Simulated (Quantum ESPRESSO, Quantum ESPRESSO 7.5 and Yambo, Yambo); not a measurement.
# Excitons of ZnSe (Stilleite) on ever denser meshes

Aim: follow the lowest exciton of ZnSe (Stilleite) as the mesh is refined.

Main program and level: Quantum ESPRESSO 7.5 and Yambo 5.3.0; PBE and many-body steps on it, plane waves.

## (1) Set-up

Symmetry: F-43m, No. 216, cubic system. The conventional cell has a = 5.668 Å, b = 5.668 Å, c = 5.668 Å, α = 90.00°, β = 90.00°, γ = 90.00°. Zn has 4 Se at 2.45 Å nearest. Se has 4 Zn at 2.45 Å nearest. Farther neighbours and most contacts between anions are not listed.

The cell and positions come from the Crystallography Open Database and are kept as given unless a step says otherwise.

## (2) Empty states on the mesh, 4×4×4 mesh, 125 bands

This step: Quantum ESPRESSO 7.5; DFT, PBE, plane waves, norm-conserving pseudopotentials.

The sums over transitions need many empty states on a uniform mesh; this step solves for them.

Contents of pw.in:

```
&control
  calculation = 'nscf'
  prefix = 'x'
  outdir = 'o'
  pseudo_dir = 'pseudo'
/
&system
  ibrav = 0
  nat = 2
  ntyp = 2
  ecutwfc = 104.0
  nbnd = 125
  force_symmorphic = .true.
/
&electrons
  conv_thr = 1e-9
  electron_maxstep = 80
  diago_full_acc = .true.
  diago_thr_init = 5e-6
/
ATOMIC_SPECIES
  Zn 65.38 Zn.upf
  Se 78.971 Se.upf
CELL_PARAMETERS angstrom
  -0.0000000000 2.8338000000 2.8338000000
  2.8338000000 -0.0000000000 2.8338000000
  2.8338000000 2.8338000000 0.0000000000
ATOMIC_POSITIONS crystal
  Zn 0.0000000000 0.0000000000 0.0000000000
  Se 0.2500000000 0.2500000000 0.2500000000
K_POINTS automatic
  4 4 4 0 0 0
```

The run is started by

```console
$ OMP_NUM_THREADS=1 mpirun -n 8 pw.x -nk 4 -in pw.in > pw.out
```

The program printed:

```text
Program PWSCF v.7.5 starts

     This program is part of the open-source Quantum ESPRESSO suite
     for quantum simulation of materials; please cite
         "P. Giannozzi et al., J. Phys.:Condens. Matter 21 395502 (2009);
         "P. Giannozzi et al., J. Phys.:Condens. Matter 29 465901 (2017);
         "P. Giannozzi et al., J. Chem. Phys. 152 154105 (2020);
     in publications or presentations arising from this work. More details at

     Atomic positions and unit cell read from directory:
     o/x.save/

     Message from routine setup:
[...]
66.8190  66.8190  66.8650  68.6406  68.6406  68.7404  68.8674  68.8674
     [... 4 further rows ...]
    95.5763  95.5763  96.3390  96.3390  96.7881  96.7946  96.8405  96.8405
    98.0513  98.0513  98.0984 100.6297 100.6297

          k = 0.3536 0.0000 0.0000 (  5457 PWs)   bands (ev):

     [... further k-points ...]

     highest occupied, lowest unoccupied level (ev):     8.7791   10.0703

     XML data file, pseudopotentials, collected wavefunctions

=------------------------------------------------------------------------------=
   JOB DONE.
=------------------------------------------------------------------------------=
```

The job ended after 6.8 s (8 MPI ranks of Arm Neoverse V2, shared host; peak memory 0.61 GiB; 53 s of CPU time).

Numbers from this step:

```
gap                                                           : 1.291 eV
k of the valence top                                          : 0, 0, 0
k of the conduction bottom                                    : 0, 0, 0
least direct gap                                              : 1.291 eV
k points computed                                             : 8
lowest point of the top converged band, above the valence top : 88.1296 eV
```

On this mesh the gap is 1.291 eV.

The density comes from a self-consistent run that is not shown.

## (3) Conversion and set-up

This step: Yambo 5.3.0; conversion and set-up on PBE, plane waves, norm-conserving pseudopotentials.

The states are converted to the many-body program's format and the q mesh is built.

The run is started by

```console
$ (cd o/x.save; p2y > p2y.log; mv SAVE ../..); yambo > setup.log
```

The program printed:

```text
 Yambo, version 5.3.0

 [02] CORE Variables Setup
 =========================

  [02.01] Unit cells
  ==================

  Cell kind             :  FCC
  Atoms in the cell     :  Zn  Se
  number of Zn atoms    :  1
  number of Se atoms    :  1

  List of atomic masses
  Mass of Zn    :  65.38000
  Mass of Se    :  78.97100

  List of atomic coordinates    : [cc]
  Zn1       :  0.000000  0.000000  0.000000  order 1
  Se1       :  2.677553  2.677553  2.677553  order 2

  Alat factors          :  5.355106  5.355106  5.355106 [a.u.]
  Direct lattice volume :  307.1384 [a.u.]
[...]
==========================================

 IBZ Q-points                                      :   8
 BZ  Q-points                                      :   64

 K/Q-points units:
 rlu = crystal or reduced units; cc = cartesian coordinates; iku = interal k-units

 Q [1]          [rlu]:  0.000000  0.000000  0.000000
 Q [2]          [rlu]:  0.33641E-17  0.33641E-17  0.25000
 Q [3]          [rlu]: -0.67283E-17 -0.67283E-17 -0.50000
[...]
Q [7]          [rlu]:  0.12061E-16 -0.50000     -0.50000
 Q [8]          [rlu]:  0.250000 -0.500000 -0.250000

  [03.01] X indexes
  =================

   [03.01.01] Sigma indexes
   ========================

 [06] Game Over & Game summary
```

## (4) Screening and self-energy, 4×4×4 mesh, 125 bands, screening to 163.3 eV

G0W0 replaces the xc potential by the self-energy, built once from these orbitals. Only a window of levels is corrected, while the sums run over the empty bands that the input names.

This step: G0W0 on PBE, plane waves, norm-conserving pseudopotentials.

Contents of gw1.in:

```
HF_and_locXC
gw0
dyson
ppa
em1d
rim_cut
RandQpts= 1000000
RandGvec= 1 RL
EXXRLvcs= 104 Ry
VXCRLvcs= 416 Ry
Chimod= "HARTREE"
% BndsRnXp
 1 | 125 |
%
NGsBlkXp= 12 Ry
% LongDrXp
 1 | 1 | 1 |
%
% GbndRnge
 1 | 125 |
%
DysSolver= "n"
ExtendOut
PPAPntXp= 27.21138 eV
% QPkrange
 1 | 1 | 21 | 24 |
%
```

The run is started by

```console
$ OMP_NUM_THREADS=1 mpirun -n 8 yambo -F gw1.in -J gw1 -C gw1 > gw1.log
```

The program printed:

```text
 Yambo, version 5.3.0

 [02] CORE Variables Setup
 =========================

  [... cell, symmetries and grids as in the set-up ...]

  [02.05] Energies & Occupations
  ==============================

  [X] === General ===
  [X] Electronic Temperature                        :  0.000000  0.000000 [eV K]
  [X] Bosonic    Temperature                        :  0.000000  0.000000 [eV K]
  [X] Finite Temperature mode                       : no
  [X] El. density                                   :  0.96675E+24 [cm-3]
[...]
Sx RL components                                 :   5601

   QP @ state[ 1 ] K range                          :  1  1
   QP @ state[ 1 ] b range                          :  21  24
   GF energies kind                                 : Perdew, Burke & Ernzerhof(X)+Perdew, Burke & Ernzerhof(C)
   GF WF`s kind                                     : Perdew, Burke & Ernzerhof(X)+Perdew, Burke & Ernzerhof(C)
   Xs energies kind                                 : Perdew, Burke & Ernzerhof(X)+Perdew, Burke & Ernzerhof(C)
   Xs WF`s kind                                     : Perdew, Burke & Ernzerhof(X)+Perdew, Burke & Ernzerhof(C)

 [11] Game Over & Game summary
```

Numbers from this step:

```
G0W0 gap on the points computed              : 2.041 eV
starting gap on the mesh                     : 1.291 eV
k of the valence top                         : 0, 0, 0
k of the conduction bottom                   : 0, 0, 0
least direct G0W0 gap on the computed points : 2.041 eV
```

The gap on the mesh goes from 1.29 eV to 2.04 eV, a correction of +0.75 eV.

The gap opens by 0.749 eV; the next steps shift the empty bands rigidly by 0.749 eV. The exciton steps add spin-orbit coupling, which this shift does not hold.

## (5) Empty states on the mesh, 4×4×4 mesh, 64 bands

This step: Quantum ESPRESSO 7.5; DFT, PBE with spin-orbit coupling, plane waves, norm-conserving pseudopotentials.

Edit pw.in of step 2 so:

```diff
@@ -11,4 +11,6 @@
   ecutwfc = 104.0
-  nbnd = 125
+  nbnd = 64
   force_symmorphic = .true.
+  noncolin = .true.
+  lspinorb = .true.
 /
```

The run is started by

```console
$ OMP_NUM_THREADS=1 mpirun -n 8 pw.x -nk 4 -in pw.in > pw.out
```

The program printed:

```text
[banner, memory and clock lines left out]
Program PWSCF v.7.5 starts

     Atomic positions and unit cell read from directory:
     o/x.save/

     Message from routine setup:
     using ibrav=0 with symmetry is DISCOURAGED, use correct ibrav instead

     bravais-lattice index     =            0
     lattice parameter (alat)  =       7.5733  a.u.
     unit-cell volume          =     307.1384 (a.u.)^3
     number of atoms/cell      =            2
     number of atomic types    =            2
     number of electrons       =        44.00
[...]
k =-0.3536-0.3536 0.3536 (  5480 PWs)   bands (ev):

  -198.3538-198.3538-141.8272-141.8272-135.9557-135.9557-135.9557-135.9557
  -116.4246-116.4246 -72.6620 -72.6620 -69.5972 -69.5972 -69.5972 -69.5972
[...]
15.2056  15.2056  17.3636  17.3636  19.7575  19.7575  21.8774  21.8774
    21.9571  21.9571  23.0135  23.0135  23.3006  23.3006  23.3557  23.3557

          k = 0.3536 0.0000 0.0000 (  5457 PWs)   bands (ev):

     [... further k-points ...]

     highest occupied, lowest unoccupied level (ev):     8.9102   10.0771

     XML data file, pseudopotentials, collected wavefunctions
```

It took 4.5 s on 8 MPI ranks; peak memory 0.66 GiB.

Numbers from this step:

```
gap                                                           : 1.167 eV
k of the valence top                                          : 0, 0, 0
k of the conduction bottom                                    : 0, 0, 0
least direct gap                                              : 1.167 eV
k points computed                                             : 8
lowest point of the top converged band, above the valence top : 12.95 eV
```

On this mesh the gap is 1.167 eV.

The density comes from a self-consistent run that is not shown, made with spin-orbit coupling and fully relativistic files.

## (6) Conversion and set-up

This step: Yambo 5.3.0; conversion and set-up on PBE with spin-orbit coupling, plane waves, norm-conserving pseudopotentials.

The run is started by

```console
$ (cd o/x.save; p2y > p2y.log; mv SAVE ../..); yambo > setup.log
```

The program printed:

```text
 Yambo, version 5.3.0

 [02] CORE Variables Setup
 =========================

  [02.01] Unit cells
  ==================

  Cell kind             :  FCC
  Atoms in the cell     :  Zn  Se
  number of Zn atoms    :  1
  number of Se atoms    :  1

  List of atomic masses
  Mass of Zn    :  65.38000
  Mass of Se    :  78.97100

  List of atomic coordinates    : [cc]
  Zn1       :  0.000000  0.000000  0.000000  order 1
  Se1       :  2.677553  2.677553  2.677553  order 2

  Alat factors          :  5.355106  5.355106  5.355106 [a.u.]
  Direct lattice volume :  307.1384 [a.u.]
[...]
==========================================

 IBZ Q-points                                      :   8
 BZ  Q-points                                      :   64

 K/Q-points units:
 rlu = crystal or reduced units; cc = cartesian coordinates; iku = interal k-units

 Q [1]          [rlu]:  0.000000  0.000000  0.000000
 Q [2]          [rlu]:  0.33641E-17  0.33641E-17  0.25000
 Q [3]          [rlu]: -0.67283E-17 -0.67283E-17 -0.50000
[...]
Q [7]          [rlu]:  0.12061E-16 -0.50000     -0.50000
 Q [8]          [rlu]:  0.250000 -0.500000 -0.250000

  [03.01] X indexes
  =================

   [03.01.01] Sigma indexes
   ========================

 [06] Game Over & Game summary
```

(Continued in part 2 of 4.)

[Paths, hosts, dates, memory and timing lines, banners, echoed tables and standing remarks are left out of the program output.]

[Logs are printed without paths, hosts, clocks, repeated set-up lines and the standing remarks that a program may print on its own settings, such as how far it seeks lower states.]

[Runs of the session that timed out or met a known fault of the program may be left out.]

[Hosts, paths, dates, database ids (printed as entryN), source tags and the programs' standing remarks are cut or masked in the printed files.]
